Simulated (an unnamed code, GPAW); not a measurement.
# Optical response of a layer of WSeS (model structure)

A sheet has no bulk dielectric constant, so the results for WSeS (model structure) are given per area. The structure is a model built here, which may or may not match a known phase. The cell is first relaxed with the unnamed code.

Program: GPAW 26.7.0. Level of theory: DFT, PBE, plane-wave PAW (GPAW data sets), scalar-relativistic, RPA, optical limit. Results are calculated unless marked as measured.

### Step 1. Set-up

The cell holds 3 atoms: 1 W, 1 Se and 1 S. Its edges and angles: a = 3.314 Å, b = 3.314 Å, c = 30.335 Å, α = 90.0°, β = 90.0°, γ = 120.0°. All Mo replaced by W in a single layer of MoSeS. Vacuum lies along c. The height across the vacuum is the one that the program set for its solve, not the one typed.

### Step 2. Relaxation

The structure was built or cut out here, so it is relaxed before any spectrum is computed.

This step: DFT, PBE, plane-wave PAW, default files, scalar-relativistic, relaxation (unnamed code).

Input file input.yaml:

```yaml
crystal:
  lattice:
    - [3.3143003349, 2.9e-09, 0.0]
    - [-1.6571501699, 2.8702682843, 0.0]
    - [0.0, 0.0, 19.20653151]
  atoms:
    - { symbol: W, position: [0.0, 0.0, 0.50454978] }
    - { symbol: Se, position: [0.6666666667, 0.3333333333, 0.41493916] }
    - { symbol: S, position: [0.6666666667, 0.3333333333, 0.58506084] }
  periodic: [true, true, false]
kpoints:
  mp_grid: { grid: [8, 8, 1] }
scf:
  occupations: { method: fermi_dirac, width: 0.05 }
hamiltonian:
  xc: pbe
output:
  forces: true
  stress: true
relax:
  f_tol: 0.02
  max_steps: 50
  cell: {}
```

Run with:

```bash
> dft run input.yaml --threads 1 --pin off --max-ram 4096MiB --backend cpu --events-out ev --progress --plain --runs-dir out
```

Numbers of over 12 decimals in the logs are rounded to 6 here.

Output:

```text
Warning: crystal.periodic: the lattice vector that does not repeat stood 0.000° off the slab's normal, 19.207 Å along it as the deck builds it. The run solves the slab on a vector along the normal, 30.335 Å long, with every atom where it was (on the deck's vector they left 15.94 Å outside them, and the widest stretch free of ions among them is 1.72 Å). A fractional position that the run reports is one of the run's ce [...]
crystal.periodic: the lattice vector that does not repeat stood 0.000° off the slab's normal, 19.207 Å along it as the deck builds it. The run solves the slab on a vector along the normal, 30.335 Å long, with every atom where it was (on the deck's vector they left 15.94 Å outside them, and the widest stretch free of ions among them is 1.72 Å). A fractional position that the run reports is one of the run's cell, which [...]
Engine: dft, aarch64-unknown-linux-gnu
Pseudopotentials: kind: paw
Pseudopotential: W, paw, valence charge 14, recommended cutoff 420 eV (normal), W.paw
Pseudopotential: Se, paw, valence charge 16, recommended cutoff 420 eV (normal), Se.paw
Pseudopotential: S, paw, valence charge 6, recommended cutoff 420 eV (normal), S.paw
Functional definition: PBE
  parameter kappa = 0.804
  parameter beta = 0.066725
  exchange = pbe_x(kappa = kappa, mu = beta*pi^2/3)
  correlation = pbe_c(beta = beta)
Crystal: 3 atoms, lattice volume = 288.574 Å³
Basis set: ecut = 420 eV, 5741 PW (Γ), exchange–correlation on 48×48×432 points (8 copies of the dense FFT grid, shifted against one another)
Bands: 22, of which v1, the nominal top of the filled ones, is band 18 counted from 1 (17 counted from 0)
Symmetry: 6 space group operations
Space group: P3m1 (ITA 156), of the structure as read, at distance tolerance 6.6e-5 Å
k-points: 10 of 64 (time reversal used)
Non-local potential: W, projectors of the file, l = 0: 3, l = 1: 2, l = 2: 2, l = 3: 1
Non-local potential: Se, projectors of the file, l = 0: 2, l = 1: 2, l = 2: 3, l = 3: 1
Non-local potential: S, projectors of the file, l = 0: 2, l = 1: 2, l = 2: 2
PAW form: soft (Blöchl's): semilocal exchange-correlation on the pseudo side does not see the compensation charge
PAW one-centre angular grid: W, 590 points (default); XC on 64 Gauss nodes
PAW one-centre angular grid: Se, 590 points (default); XC on 64 Gauss nodes
PAW one-centre angular grid: S, 110 points (default); XC on 64 Gauss nodes
Initial density: superposition of atomic densities (neutral atoms: chi_scale 0, normalization atom), corrected by the library's trained network
Initial wavefunctions: pseudopotential atomic-orbital guess
Functional: x = pbe(κ = 0.804, μ = 0.219515), c = pbe(β = 0.066725)
SCF iter   1: F=—  HF=-16757.967285 eV  |F-HF|=—  |Δ(HF+E_count)|=         —  Δρ=2.45e-3  dr2=7.68e-2  ethr=1.77e-3  ⟨swp⟩=12.8  Hψ=1664  notcnv=0
preconditioner: auto → Resta (q_TF=auto, 1.929 Å⁻¹)  ε∞=2.3  [insulator: Δε(μ)=1.672 eV  Ē_g=8.144 eV  σ=0.050 eV  W_gap=1.00  n_scr=18 (ndim 8)  ℏωp=9.3 eV  f_vac=0.768  D(μ)=0.00/eV (n_scr^D=0)  ε∞_Penn≈2.3  vacuum switching on, ρ_ref=4.8e-3 e/Å³]
SCF iter   2: F=—  HF=-16757.983524 eV  |F-HF|=—  |Δ(HF+E_count)|=   1.62e-2  Δρ=2.54e-3  dr2=1.76e-1  ethr=2.13e-4  ⟨swp⟩=4.5  Hψ=575  notcnv=0  recentre
SCF iter   3: F=—  HF=-16757.966868 eV  |F-HF|=—  |Δ(HF+E_count)|=   1.67e-2  Δρ=1.36e-3  dr2=6.17e-3  ethr=2.13e-4  ⟨swp⟩=3.5  Hψ=348  notcnv=0
SCF iter   4: F=—  HF=-16757.970309 eV  |F-HF|=—  |Δ(HF+E_count)|=   3.44e-3  Δρ=4.94e-4  dr2=1.36e-3  ethr=1.71e-5  ⟨swp⟩=3.3  Hψ=430  notcnv=0
SCF iter   5: F=—  HF=-16757.970379 eV  |F-HF|=—  |Δ(HF+E_count)|=   7.02e-5  Δρ=1.19e-4  dr2=4.37e-5  ethr=3.78e-6  ⟨swp⟩=3.1  Hψ=377  notcnv=0
SCF iter   6: F=—  HF=-16757.970378 eV  |F-HF|=—  |Δ(HF+E_count)|=   1.36e-6  Δρ=5.50e-5  dr2=7.57e-6  ethr=1.21e-7  ⟨swp⟩=3.2  Hψ=489  notcnv=0
SCF iter   7: F=—  HF=-16757.970382 eV  |F-HF|=—  |Δ(HF+E_count)|=   4.17e-6  Δρ=2.04e-5  dr2=1.04e-6  ethr=2.10e-8  ⟨swp⟩=2.7  Hψ=360  notcnv=0
SCF iter   8: F=-16757.970383 eV  HF=-16757.970383 eV  |F-HF|=1.30e-7  |Δ(HF+E_count)|=   1.16e-6  Δρ=5.68e-6  dr2=9.61e-8  ethr=2.78e-10  ⟨swp⟩=6.2  Hψ=1331  notcnv=0
SCF 1 converged in 8 iterations: F = -16757.970383 eV  dr2 = 9.61e-8
  greatest PAW one-centre occupation: 1.000 electrons in one spin orbital (limit 2), on the Se atom at site 1 (counted from 0), in its partial waves of l = 2
relax step   1: F+E_penalty+E_count = -16757.97038337 eV  Δ(F+E_penalty+E_count) = +0.000e0 eV  max|allowed force component| = 5.396e-1 eV/Å  Δτ_max = 0.0000 Å  P = -3.785 N/m  Ω = 288.574 Å³  fix = [c, alpha, beta]  reactions: c -0.000 N/m  (8 SCF iters, dr2 threshold 1.00e-7 eV, accepted)
Crystal: 3 atoms, lattice volume = 275.599 Å³
Basis set: ecut = 420 eV, 5477 PW (Γ), exchange–correlation on 48×48×432 points (8 copies of the dense FFT grid, shifted against one another)
Initial density: handed on by an earlier stage of this run
Initial wavefunctions: those handed on with the density
iter 1 solved again at ethr=1.56e-4 eV; its pass at ethr=3.10e-3 eV (dr2=5.63e-2 eV) is discarded
SCF iter   1: F=—  HF=-16758.012225 eV  |F-HF|=—  |Δ(HF+E_count)|=         —  Δρ=2.32e-3  dr2=5.81e-2  ethr=1.56e-4  ⟨swp⟩=2.7  Hψ=1925  notcnv=0
preconditioner: auto → Resta (q_TF=auto, 1.943 Å⁻¹)  ε∞=2.2  [insulator: Δε(μ)=1.924 eV  Ē_g=8.525 eV  σ=0.050 eV  W_gap=1.00  n_scr=18 (ndim 8)  ℏωp=9.5 eV  f_vac=0.769  D(μ)=0.00/eV (n_scr^D=0)  ε∞_Penn≈2.2  vacuum switching on, ρ_ref=5.3e-3 e/Å³]
SCF iter   2: F=—  HF=-16758.009348 eV  |F-HF|=—  |Δ(HF+E_count)|=   2.88e-3  Δρ=2.16e-3  dr2=4.15e-2  ethr=1.56e-4  ⟨swp⟩=3.1  Hψ=394  notcnv=0
SCF iter   3: F=—  HF=-16758.003243 eV  |F-HF|=—  |Δ(HF+E_count)|=   6.11e-3  Δρ=5.72e-4  dr2=1.43e-3  ethr=1.15e-4  ⟨swp⟩=2.2  Hψ=311  notcnv=0
SCF iter   4: F=—  HF=-16758.003538 eV  |F-HF|=—  |Δ(HF+E_count)|=   2.95e-4  Δρ=3.63e-4  dr2=1.63e-3  ethr=3.97e-6  ⟨swp⟩=3.6  Hψ=479  notcnv=0
SCF iter   5: F=—  HF=-16758.003395 eV  |F-HF|=—  |Δ(HF+E_count)|=   1.43e-4  Δρ=1.22e-4  dr2=7.54e-5  ethr=3.97e-6  ⟨swp⟩=2.0  Hψ=255  notcnv=0
SCF iter   6: F=—  HF=-16758.003413 eV  |F-HF|=—  |Δ(HF+E_count)|=   1.78e-5  Δρ=6.18e-5  dr2=3.40e-5  ethr=2.10e-7  ⟨swp⟩=3.1  Hψ=489  notcnv=0
SCF iter   7: F=—  HF=-16758.003408 eV  |F-HF|=—  |Δ(HF+E_count)|=   4.78e-6  Δρ=1.58e-5  dr2=1.51e-6  ethr=9.44e-8  ⟨swp⟩=3.0  Hψ=402  notcnv=0
SCF iter   8: F=-16758.003408 eV  HF=-16758.003408 eV  |F-HF|=9.27e-9  |Δ(HF+E_count)|=   7.08e-8  Δρ=2.82e-6  dr2=2.42e-8  ethr=8.33e-10  ⟨swp⟩=8.5  Hψ=1122  notcnv=0
SCF 2 converged in 8 iterations: F = -16758.003408 eV  dr2 = 2.42e-8
relax step   2: F+E_penalty+E_count = -16758.00340811 eV  Δ(F+E_penalty+E_count) = -3.302e-2 eV  max|allowed force component| = 6.639e-1 eV/Å  Δτ_max = 0.0324 Å  P = +1.618 N/m  Ω = 275.599 Å³  energy of the carried Pulay correction = +4.244e-4 eV  fix = [c, alpha, beta]  reactions: c +0.000 N/m  (8 SCF iters, dr2 threshold 3.00e-7 eV, accepted)
Crystal: 3 atoms, lattice volume = 276.872 Å³
Basis set: ecut = 420 eV, 5513 PW (Γ), exchange–correlation on 48×48×432 points (8 copies of the dense FFT grid, shifted against one another)
iter 1 solved again at ethr=2.29e-5 eV; its pass at ethr=3.10e-3 eV (dr2=8.25e-3 eV) is discarded
SCF iter   1: F=—  HF=-16758.018782 eV  |F-HF|=—  |Δ(HF+E_count)|=         —  Δρ=1.21e-3  dr2=7.39e-3  ethr=2.29e-5  ⟨swp⟩=3.0  Hψ=1632  notcnv=0
preconditioner: auto → Resta (q_TF=auto, 1.942 Å⁻¹)  ε∞=2.3  [insulator: Δε(μ)=2.012 eV  Ē_g=8.437 eV  σ=0.050 eV  W_gap=1.00  n_scr=18 (ndim 8)  ℏωp=9.5 eV  f_vac=0.767  D(μ)=0.00/eV (n_scr^D=0)  ε∞_Penn≈2.3  vacuum switching on, ρ_ref=5.2e-3 e/Å³]
SCF iter   2: F=—  HF=-16758.018237 eV  |F-HF|=—  |Δ(HF+E_count)|=   5.45e-4  Δρ=7.96e-4  dr2=4.96e-3  ethr=2.05e-5  ⟨swp⟩=2.8  Hψ=405  notcnv=0
SCF iter   3: F=—  HF=-16758.017507 eV  |F-HF|=—  |Δ(HF+E_count)|=   7.29e-4  Δρ=3.66e-4  dr2=3.17e-4  ethr=1.38e-5  ⟨swp⟩=2.3  Hψ=307  notcnv=0
SCF iter   4: F=—  HF=-16758.017530 eV  |F-HF|=—  |Δ(HF+E_count)|=   2.29e-5  Δρ=1.39e-4  dr2=4.48e-4  ethr=8.79e-7  ⟨swp⟩=3.6  Hψ=457  notcnv=0
SCF iter   5: F=—  HF=-16758.017492 eV  |F-HF|=—  |Δ(HF+E_count)|=   3.88e-5  Δρ=4.95e-5  dr2=1.51e-5  ethr=8.79e-7  ⟨swp⟩=2.5  Hψ=264  notcnv=0
SCF iter   6: F=—  HF=-16758.017517 eV  |F-HF|=—  |Δ(HF+E_count)|=   2.56e-5  Δρ=1.47e-5  dr2=8.73e-7  ethr=4.21e-8  ⟨swp⟩=3.8  Hψ=422  notcnv=0
SCF iter   7: F=-16758.017517 eV  HF=-16758.017517 eV  |F-HF|=4.76e-8  |Δ(HF+E_count)|=   1.16e-7  Δρ=3.51e-6  dr2=5.03e-8  ethr=8.33e-10  ⟨swp⟩=7.9  Hψ=1064  notcnv=0
SCF 3 converged in 7 iterations: F = -16758.017517 eV  dr2 = 5.03e-8
relax step   3: F+E_penalty+E_count = -16758.01751729 eV  Δ(F+E_penalty+E_count) = -1.411e-2 eV  max|allowed force component| = 1.229e-1 eV/Å  Δτ_max = 0.0324 Å  P = +0.077 N/m  Ω = 276.872 Å³  energy of the carried Pulay correction = +3.818e-4 eV  fix = [c, alpha, beta]  reactions: c +0.000 N/m  (7 SCF iters, dr2 threshold 3.00e-7 eV, accepted)
[...]
relax step   4: F+E_penalty+E_count = -16758.01830923 eV  Δ(F+E_penalty+E_count) = -7.919e-4 eV  max|allowed force component| = 3.203e-2 eV/Å  Δτ_max = 0.0106 Å  P = -0.170 N/m  Ω = 278.630 Å³  energy of the carried Pulay correction = +3.235e-4 eV  fix = [c, alpha, beta]  reactions: c -0.000 N/m  (6 SCF iters, dr2 threshold 3.00e-7 eV, accepted)
[...]
relax step   5: F+E_penalty+E_count = -16758.01849745 eV  Δ(F+E_penalty+E_count) = -1.882e-4 eV  max|allowed force component| = 9.345e-3 eV/Å  Δτ_max = 0.0025 Å  P = -0.015 N/m  Ω = 277.994 Å³  energy of the carried Pulay correction = +3.445e-4 eV  fix = [c, alpha, beta]  reactions: c -0.000 N/m  (6 SCF iters, dr2 threshold 6.41e-8 eV, accepted)
Initial wavefunctions: pseudopotential atomic-orbital guess (no wavefunctions were taken with the density)
iter 1 solved again at ethr=1.27e-7 eV; its pass at ethr=3.10e-3 eV (dr2=4.56e-5 eV) is discarded
SCF iter   1: F=—  HF=-16758.018133 eV  |F-HF|=—  |Δ(HF+E_count)|=         —  Δρ=2.66e-5  dr2=2.92e-7  ethr=1.27e-7  ⟨swp⟩=6.7  Hψ=2843  notcnv=0
preconditioner: auto → Resta (q_TF=auto, 1.941 Å⁻¹)  ε∞=2.3  [insulator: Δε(μ)=1.984 eV  Ē_g=8.429 eV  σ=0.050 eV  W_gap=1.00  n_scr=18 (ndim 8)  ℏωp=9.4 eV  f_vac=0.768  D(μ)=0.00/eV (n_scr^D=0)  ε∞_Penn≈2.3  vacuum switching on, ρ_ref=5.2e-3 e/Å³]
SCF iter   2: F=—  HF=-16758.018149 eV  |F-HF|=—  |Δ(HF+E_count)|=   1.54e-5  Δρ=1.35e-5  dr2=7.67e-8  ethr=8.11e-10  ⟨swp⟩=3.9  Hψ=540  notcnv=0
SCF iter   3: F=—  HF=-16758.018149 eV  |F-HF|=—  |Δ(HF+E_count)|=   5.53e-8  Δρ=2.74e-6  dr2=6.11e-8  ethr=2.13e-10  ⟨swp⟩=3.0  Hψ=459  notcnv=0
SCF iter   4: F=—  HF=-16758.018149 eV  |F-HF|=—  |Δ(HF+E_count)|=   2.78e-9  Δρ=1.43e-6  dr2=2.15e-8  ethr=1.70e-10  ⟨swp⟩=3.0  Hψ=316  notcnv=0
SCF iter   5: F=—  HF=-16758.018149 eV  |F-HF|=—  |Δ(HF+E_count)|=  7.60e-10  Δρ=6.27e-7  dr2=1.84e-9  ethr=5.97e-11  ⟨swp⟩=2.7  Hψ=319  notcnv=0
SCF iter   6: F=—  HF=-16758.018149 eV  |F-HF|=—  |Δ(HF+E_count)|=  1.82e-11  Δρ=2.59e-7  dr2=8.74e-11  ethr=5.10e-12  ⟨swp⟩=3.3  Hψ=358  notcnv=0
SCF iter   7: F=-16758.018149 eV  HF=-16758.018149 eV  |F-HF|=2.33e-10  |Δ(HF+E_count)|=  3.71e-10  Δρ=6.82e-8  dr2=6.89e-12  ethr=1.00e-12  ⟨swp⟩=9.9  Hψ=1655  notcnv=0
SCF 6 converged in 7 iterations: F = -16758.018149 eV  dr2 = 6.89e-12
relax step   6: F+E_penalty+E_count = -16758.01814875 eV  Δ(F+E_penalty+E_count) = +3.487e-4 eV  max|allowed force component| = 9.312e-3 eV/Å  Δτ_max = 0.0000 Å  P = -0.015 N/m  Ω = 277.994 Å³  fix = [c, alpha, beta]  reactions: c -0.000 N/m  stress off target by 1.47e-2 N/m on what of the cell is left free  SCF on the basis re-selected at this cell (its energy is not comparable with the rows above)  (7 SCF iters)
basis re-selected at this cell: Δ(F+E_penalty+E_count) = +3.487e-4 eV, ΔP = +0.000 N/m vs the last step (what re-selecting the basis moved, of the pressure what is left beyond the Pulay correction that the steps carried, after the strain that the cell walked since its last selection, with what the two solves' SCF thresholds leave and, on support functions, any second-order correction that the steps lacked; it is no m [...]
SCF converged after 7 iterations
Free energy (F): -16758.018149 eV
Harris-Foulkes:  -16758.018149 eV  (|F-HF|=2.33e-10)
Internal energy: -16758.018149 eV  (E = F + TS)
E sigma→0 (E₀):  -16758.018149 eV
Fermi energy:    -4.541500 eV
--- Per-component energies (eV) ---
  E_band       = -1142.337484
  E_kinetic    = 676.302913
  E_local      = -81199.244830  (includes V_loc(G=0)·N_el)
  E_nonlocal   = -566.418467
  E_hartree    = 40141.686774
  E_xc         = -468.641915
  E_vxc        = -424.942134  (∫ρ·V_xc dr)
  E_paw        = -11074.239188  (= ΣΔE_a)
  E_vpaw       = 88.592438  (= ΣTr[D̂ρ^β])
  E_aug_tail   = -0.000668  (compensation charges beyond the density's cutoff)
  E_ewald      = 35732.537231
  E_smearing   = -0.000000  (= −TS)
  E_closure    = -0.000000  (closes the sum)
  Σ components = -16758.018149   (vs F -16758.018149, Δ=0.00e0)
--- Forces (eV/Å), atoms counted from 1 ---
  atom   1  W      0.00000000    -0.00000000     0.00931196
  atom   2  Se    -0.00000000     0.00000000    -0.00593408
  atom   3  S     -0.00000000    -0.00000000    -0.00337881
  max |Σ_I F_I| component: 9.30e-7 eV/Å
--- 2D stress c σ (N/m, compression-positive) ---
       -0.014737       0.000000      -0.000000
        0.000000      -0.014737      -0.000000
       -0.000000      -0.000000      -0.000000
  P = ½ c Tr σ = -0.0147 N/m
--- Relaxed structure (5 steps of the walk, 5 accepted, 1 SCFs on fresh bases) ---
  F+E_penalty+E_count = -16758.01814875 eV   max|allowed force component| = 9.312e-3 eV/Å   (the final SCF, on the basis selected at the relaxed cell)
  cell:  # Å, volume = 277.9939 Å³
    - [3.252977, 2.811507345424304e-9, 0]
    - [-1.626489, 2.817161, 0]
    - [0, 0, 30.334895]
  atoms:
    - { symbol: W, position: [8.634745887473416e-17, -1.2339032204855822e-17, 0.319461] }
    - { symbol: Se, position: [0.666667, 0.333333, 0.263017] }
    - { symbol: S, position: [0.666667, 0.333333, 0.370127] }
```

It took 30 s on 1 thread of Arm Neoverse V2, shared host; peak memory 0.44 GiB.

With the open boundary the program solves in a cell lengthened to 30.3 Å along the normal; volumes below are of that cell.

Relaxation path:

```csv
step,energy less that of the first step (eV),largest force component (eV/Å),volume (Å³)
1,0.0000,0.5396,288.57
2,-0.0330,0.6639,275.60
3,-0.0471,0.1229,276.87
4,-0.0479,0.0320,278.63
5,-0.0481,0.0093,277.99
6*,-0.0478,0.0093,277.99
```

Relaxation steps marked * repeat the geometry before them on a plane-wave basis chosen anew for their cell, so energy and pressure can jump there.

Forces are held to the 6 operations that the run works with; a distortion that breaks them can't arise in this run.

```csv
cell as run,before,after,change
a (Å),3.314,3.253,-1.9 %
b (Å),3.314,3.253,-1.9 %
```

Final coordinates:

```
W Se S
1.0
     3.25298    0.00000    0.00000
    -1.62649    2.81716    0.00000
     0.00000    0.00000   30.33489
W Se S
1 1 1
Cartesian
  0.0000 0.0000 9.6908
  1.6265 0.9391 7.9786
  1.6265 0.9391 11.2278
```

The relaxation ends with a largest force component of 0.0093 eV/Å.

[end of part 1 of 2]

[Machine, clock and banner lines and Python warnings are left out of the logs.]

[Logs are printed without paths, hosts, clocks, repeated set-up lines and the standing remarks that a program may print on its own settings, such as how far it seeks lower states.]

[Hosts, paths, dates, database ids (printed as entryN), source tags and the programs' standing remarks are cut or masked in the printed files.]
